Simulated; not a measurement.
# TePtS (model structure): what the settings do to the optical spectrum, part 2 of 2

Settings are changed, step by step, from a base run on TePtS (model structure). The cell was made here by substitution or stacking, whether or not such a phase is known.

DFT, PBE, plane-wave PAW, default files, scalar-relativistic, independent-particle optical response without local fields.

So far. Step 4 (Scissors of 1 eV): The static polarisability goes from 9.84 to 6.85 Å, the least direct gap goes from 1.26 to 2.26 eV, the onset goes from 1.26 to 2.26 eV and the strongest peak, at 5.85 eV before, now lies at 2.50 eV, at about the same cost.

## (6) Spin-orbit coupling

Does spin-orbit coupling matter here? It needs spinor wave functions, so it costs several times more.

This step: DFT, PBE, plane-wave PAW, default files, with spin-orbit coupling, independent-particle optical response without local fields.

input.yaml reads:

```yaml
crystal:
  lattice:
    - [3.8093422439, -2.9e-09, 0.0]
    - [-1.9046711194, 3.2989871564, 0.0]
    - [0.0, 0.0, 28.9357941462]
  atoms:
    - { symbol: Pt, position: [0.3333333333, 0.6666666667, 0.3259597467] }
    - { symbol: Te, position: [0.0, 0.0, 0.276305761] }
    - { symbol: S, position: [0.6666666667, 0.3333333333, 0.367006632] }
  periodic: [true, true, false]
kpoints:
  mp_grid: { grid: [8, 8, 1] }
scf:
  occupations: { method: fixed }
hamiltonian:
  xc: pbe
  pseudopotentials: { kind: paw_fr }
magnetization:
  noncollinear: true
  spin_orbit: true
output:
  optics:
    e_range: [0, 10]
    de: 0.05
    sigma: 0.1
    nscf_kmesh: { grid: [15, 15, 1] }
    bands: { spectra_wanted_up_to: 10 }
```

Run with:

```sh
$ dft run input.yaml --threads 4 --pin off --max-ram 8192MiB --backend cpu --events-out ev --progress --plain --runs-dir out
```

Numbers of over 12 decimals in the logs are rounded to 6 here.

The program printed:

```text
[...]
Crystal: 3 atoms, lattice volume = 363.635 Å³
Basis set: ecut = 420 eV, 7105 PW (Γ)
Bands: 48, of which v1, the nominal top of the filled ones, is band 40 counted from 1 (39 counted from 0)
[...]
k-points: 10 of 64 (time reversal used)
[...]
SCF 1 converged in 16 iterations: F = -20443.184838 eV  dr2 = 7.08e-12
[...]
SCF converged after 16 iterations
Magnetization: |M| = 0.0000 μB,  M = (+0.0000, +0.0000, +0.0000) μB
[...]
Free energy (F): -20443.184838 eV
[...]
Fermi energy:    -5.377862 eV
[...]
(head of the table of spectra)
# eps_inf(xx yy zz) = 5.281876 5.281876 2.629403
# eps_inf_bands = all
# eps_inf_summed_bands(xx yy zz) = 5.235002 5.235002 2.577145
# eps_inf_completed(xx yy zz) = 5.281876 5.281876 2.629403
# k_sum = mesh_cells
# eps2_relative_error = 0.0007
# eps_inf_relative_error = 0.0040
# f_sum_n_eff(xx yy zz) = 19.436311 19.436311 18.780628 of n_electrons = 40.000000
# f_sum_n_eff_momentum_only(xx yy zz) = 16.349981 16.349981 15.870764
# n_bands = 102
# n_bands_set_by = photon_energy
# valid_up_to_ev = 14.393556
# evaluated_top_ev = 116.400000
# all_electron_strengths = true
# band_completion = completed
# lanczos_steps = 10
# wanted_up_to_ev = 10.000000
# change_inside_cells = 0.0010 (estimated)
```

Run time: 2.1 min. Hardware: 4 threads of AMD EPYC 9R45, shared host; peak memory 3 GiB.

This step gave:

```
static polarisability along x                         : 9.860 Å
onset (0.5 % absorbance, or the direct gap if higher) : 1.090 eV
strongest absorbance peak                             : 5.631 eV
peak absorbance                                       : 15.44 %
least direct gap on the mesh                          : 1.090 eV
bands summed                                          : 102
spectra valid up to                                   : 14.39 eV
program's estimate of the k-sum error in Im epsilon   : 0.07 %
electrons in the f-sum                                : 19.44
```

The absorbance of the free sheet has structure finer than the step of the table below, so its rows give means over 0.5 eV, whole bins alone (the curve runs from 0 to 10 eV). Peaks (eV: height): base run 1.50: 14.0, 2.75: 15.6, 3.70: 9.35, 4.75: 8.12, 5.85: 17.7, 9.10: 8.40; spin-orbit coupling 3.05: 13.5, 5.65: 15.4, 9.00: 8.29.

The runs together. Absorbance of the free sheet against photon energy; means over each step:

| photon energy (eV) | base run (%) | spin-orbit coupling (%) |
| --- | --- | --- |
| 0.5 | 0 | 0 |
| 1.0 | 1.19 | 2.71 |
| 1.5 | 12.6 | 10.8 |
| 2.0 | 11.8 | 10.7 |
| 2.5 | 12.2 | 12.3 |
| 3.0 | 13.0 | 12.2 |
| 3.5 | 7.75 | 8.90 |
| 4.0 | 7.17 | 7.59 |
| 4.5 | 6.84 | 7.29 |
| 5.0 | 7.13 | 8.51 |
| 5.5 | 13.8 | 14.0 |
| 6.0 | 14.8 | 12.9 |
| 6.5 | 13.2 | 12.6 |
| 7.0 | 7.81 | 8.57 |
| 7.5 | 5.99 | 6.82 |
| 8.0 | 5.44 | 6.04 |
| 8.5 | 5.84 | 6.41 |
| 9.0 | 7.73 | 7.75 |
| 9.5 | 7.54 | 7.74 |

The static polarisability hardly moves (9.840 to 9.860 Å), the least direct gap goes from 1.26 to 1.09 eV, the onset goes from 1.26 to 1.09 eV and the strongest peak goes from 5.85 to 5.63 eV, at 6.0 times the base run's time.

## (7) Functional LDA

The cell stays as it is, so only the potential changes with the functional.

This step: DFT, LDA, plane-wave PAW, default files, scalar-relativistic, independent-particle optical response without local fields.

input.yaml, as its differences from that of step 6:

```diff
@@ -15,7 +15,4 @@
 hamiltonian:
-  xc: pbe
-  pseudopotentials: { kind: paw_fr }
-magnetization:
-  noncollinear: true
-  spin_orbit: true
+  xc: lda
+  pseudopotentials: { kind: paw }
 output:
```

The program printed:

```text
[...]
Crystal: 3 atoms, lattice volume = 363.635 Å³
Basis set: ecut = 420 eV, 7105 PW (Γ)
Bands: 24, of which v1, the nominal top of the filled ones, is band 20 counted from 1 (19 counted from 0)
[...]
k-points: 10 of 64 (time reversal used)
[...]
SCF 1 converged in 16 iterations: F = -19942.347321 eV  dr2 = 7.61e-13
[...]
SCF converged after 16 iterations
Free energy (F): -19942.347321 eV
[...]
Fermi energy:    -5.730441 eV
[...]
(head of the table of spectra)
# eps_inf(xx yy zz) = 5.581971 5.581971 2.703380
# eps_inf_bands = all
# eps_inf_summed_bands(xx yy zz) = 5.535266 5.535266 2.651675
# eps_inf_completed(xx yy zz) = 5.581971 5.581971 2.703380
# k_sum = mesh_cells
# eps2_relative_error = 0.0011
# eps_inf_relative_error = 0.0039
# f_sum_n_eff(xx yy zz) = 19.495970 19.495970 18.870019 of n_electrons = 40.000000
# f_sum_n_eff_momentum_only(xx yy zz) = 16.380113 16.380113 15.940319
# n_bands = 51
# n_bands_set_by = photon_energy
# valid_up_to_ev = 14.580831
# evaluated_top_ev = 116.550000
# all_electron_strengths = true
# band_completion = completed
# lanczos_steps = 10
# wanted_up_to_ev = 10.000000
# change_inside_cells = 0.0011 (estimated)
```

Elapsed: 21 s, on 4 threads; peak memory 1.4 GiB; 79 s of CPU time.

Read-outs, printed or worked out from the files:

```
static polarisability along x                         : 10.55 Å
onset (0.5 % absorbance, or the direct gap if higher) : 1.193 eV
strongest absorbance peak                             : 5.762 eV
peak absorbance                                       : 17.07 %
least direct gap on the mesh                          : 1.193 eV
bands summed                                          : 51
spectra valid up to                                   : 14.58 eV
program's estimate of the k-sum error in Im epsilon   : 0.11 %
electrons in the f-sum                                : 19.50
```

The absorbance of the free sheet has structure finer than the step of the table below, so its rows give means over 0.25 eV, whole bins alone (the curve runs from 0 to 10 eV). Peaks (eV: height): base run 1.500: 14.0, 2.750: 15.6, 3.700: 9.35, 4.750: 8.12, 5.850: 17.7, 9.100: 8.40; functional LDA 1.450: 14.2, 2.700: 15.5, 3.650: 9.40, 4.700: 8.23, 5.750: 17.1, 9.000: 8.10.

The runs together. Table of absorbance of the free sheet by photon energy; means over each step:

| photon energy (eV) | base run (%) | functional LDA (%) |
| --- | --- | --- |
| 0.75 | 0 | 1.1e-4 |
| 1.00 | 0.207 | 0.997 |
| 1.25 | 7.62 | 10.4 |
| 1.50 | 13.3 | 13.5 |
| 1.75 | 12.8 | 12.7 |
| 2.00 | 11.9 | 11.5 |
| 2.25 | 10.4 | 10.1 |
| 2.50 | 11.8 | 12.3 |
| 2.75 | 14.8 | 14.7 |
| 3.00 | 13.5 | 12.9 |
| 3.25 | 8.89 | 8.13 |
| 3.50 | 7.19 | 7.63 |
| 3.75 | 8.67 | 8.39 |
| 4.00 | 6.53 | 6.51 |
| 4.25 | 6.84 | 7.21 |
| 4.50 | 6.64 | 6.84 |
| 4.75 | 7.09 | 7.00 |
| 5.00 | 5.64 | 7.61 |
| 5.25 | 11.2 | 11.9 |
| 5.50 | 14.0 | 15.4 |
| 5.75 | 16.5 | 16.5 |
| 6.00 | 14.7 | 13.5 |
| 6.25 | 12.7 | 12.8 |
| 6.50 | 13.5 | 13.0 |
| 6.75 | 11.5 | 10.8 |
| 7.00 | 7.48 | 7.14 |
| 7.25 | 6.27 | 5.78 |
| 7.50 | 5.86 | 5.71 |
| 7.75 | 5.82 | 5.62 |
| 8.00 | 5.23 | 5.33 |
| 8.25 | 5.81 | 6.02 |
| 8.50 | 5.55 | 5.44 |
| 8.75 | 6.83 | 6.98 |
| 9.00 | 7.84 | 7.94 |
| 9.25 | 7.68 | 7.47 |
| 9.50 | 7.58 | 7.80 |
| 9.75 | 7.51 | 7.30 |

The static polarisability goes from 9.84 to 10.6 Å, the least direct gap goes from 1.26 to 1.19 eV, the onset goes from 1.26 to 1.19 eV and the strongest peak goes from 5.85 to 5.76 eV, at about the same cost.

## (8) Uniaxial strain, x +2.0 %

Deforming the cell changes overlaps and with them gaps and oscillator strengths.

This step: DFT, PBE, plane-wave PAW, default files, scalar-relativistic, independent-particle optical response without local fields.

input.yaml, as its differences from that of step 7:

```diff
@@ -2,4 +2,4 @@
   lattice:
-    - [3.8093422439, -2.9e-09, 0.0]
-    - [-1.9046711194, 3.2989871564, 0.0]
+    - [3.8855290888, -2.9e-09, 0.0]
+    - [-1.9427645418, 3.2989871564, 0.0]
     - [0.0, 0.0, 28.9357941462]
@@ -15,3 +15,3 @@
 hamiltonian:
-  xc: lda
+  xc: pbe
   pseudopotentials: { kind: paw }
@@ -22,3 +22,3 @@
     sigma: 0.1
-    nscf_kmesh: { grid: [15, 15, 1] }
+    nscf_kmesh: { grid: [14, 14, 1] }
     bands: { spectra_wanted_up_to: 10 }
```

The program printed:

```text
[...]
Crystal: 3 atoms, lattice volume = 370.908 Å³
Basis set: ecut = 420 eV, 7265 PW (Γ)
Bands: 24, of which v1, the nominal top of the filled ones, is band 20 counted from 1 (19 counted from 0)
[...]
k-points: 21 of 64 (time reversal used)
[...]
SCF 1 converged in 13 iterations: F = -20405.846362 eV  dr2 = 6.03e-12
[...]
SCF converged after 13 iterations
Free energy (F): -20405.846362 eV
[...]
Fermi energy:    -5.505085 eV
[...]
(head of the table of spectra)
# eps_inf(xx yy zz) = 5.550803 5.221598 2.669901
# eps_inf_bands = all
# eps_inf_summed_bands(xx yy zz) = 5.504687 5.175611 2.619030
# eps_inf_completed(xx yy zz) = 5.550803 5.221598 2.669901
# k_sum = mesh_cells
# eps2_relative_error = 0.0012
# eps_inf_relative_error = 0.0040
# f_sum_n_eff(xx yy zz) = 19.377519 19.414277 18.771882 of n_electrons = 40.000000
# f_sum_n_eff_momentum_only(xx yy zz) = 16.288109 16.298796 15.844040
# n_bands = 52
# n_bands_set_by = photon_energy
# valid_up_to_ev = 14.596287
# evaluated_top_ev = 116.450000
# all_electron_strengths = true
# band_completion = completed
# lanczos_steps = 10
# wanted_up_to_ev = 10.000000
# change_inside_cells = 0.0012 (estimated)
```

Run time: 40 s. Hardware: 4 threads; peak memory 1.9 GiB; 2.6 min of CPU time.

Read-outs, printed or worked out from the files:

* static polarisability along x: 10.48 Å
* onset (0.5 % absorbance, or the direct gap if higher): 1.167 eV
* strongest absorbance peak: 5.759 eV
* peak absorbance: 17.28 %
* least direct gap on the mesh: 1.167 eV
* bands summed: 52
* spectra valid up to: 14.60 eV
* program's estimate of the k-sum error in Im epsilon: 0.12 %
* electrons in the f-sum: 19.38

The atoms keep their fractional positions in the strained cell; they aren't relaxed.

The static polarisability goes from 9.84 to 10.5 Å, the least direct gap goes from 1.26 to 1.17 eV, the onset goes from 1.26 to 1.17 eV and the strongest peak goes from 5.85 to 5.76 eV, at 1.9 times the base run's time.

## (9) Runs side by side

Missteps, static runs and runs along another axis are left out of this table.

Times are for 4 threads of AMD EPYC 9R45, shared host. The series side by side:

| no. | run | static polarisability along x (Å) | onset (0.5 % absorbance, or the direct gap if higher) (eV) | strongest absorbance peak (eV) | time | memory (GiB) |
| --- | --- | --- | --- | --- | --- | --- |
| 1 | spectrum | 9.840 | 1.259 | 5.847 | 21 s | 1.4 |
| 2 | scissors of 1 eV | 6.848 | 2.259 | 2.499 | 20 s | 1.4 |
| 3 | spin-orbit coupling | 9.860 | 1.090 | 5.631 | 2.1 min | 3.0 |
| 4 | functional LDA | 10.55 | 1.193 | 5.762 | 21 s | 1.4 |
| 5 | uniaxial strain, x +2.0 % | 10.48 | 1.167 | 5.759 | 40 s | 1.9 |

## (10) Outcome

```yaml
static_polarisability_along_x: 9.84 Å
onset_0p5_absorbance_or_the_direct_gap_if_higher: 1.26 eV
strongest_absorbance_peak: 5.85 eV
peak_absorbance: 17.7 %
```

In words: The static polarisability, missteps apart, moves most in “scissors of 1 eV” (-30 %), “functional LDA” (+7 %) and “uniaxial strain, x +2.0 %” (+6 %). It changes by under 1 % in “spin-orbit coupling”. Lines 0.1 eV wide carry a tail of absorption under the direct gap, past the threshold already at 1.09 eV. Across the runs of step 9 the static polarisability along x runs from 6.85 Å (scissors of 1 eV) to 10.6 Å (functional LDA), while the wall time spans a factor of 6.2. Excitons and phonon-assisted transitions are missing, and so are local fields; PBE gaps are as a rule too small, which pulls the onset down and the polarisability up. In the base run ε includes the program's bounded estimate of what the bands above those summed add. Spin-orbit coupling is left out of the base run although heavy atoms are present. In the base run the cell is 28.9 Å high, and the in-plane polarisability is (ε − 1) times that height over 4π; a run in another cell uses its own height.

[Logs are printed without paths, hosts, clocks, repeated set-up lines and the standing remarks that a program may print on its own settings, such as how far it seeks lower states.]

[Hosts, paths, dates, database ids (printed as entryN), source tags and the programs' standing remarks are cut or masked in the printed files.]
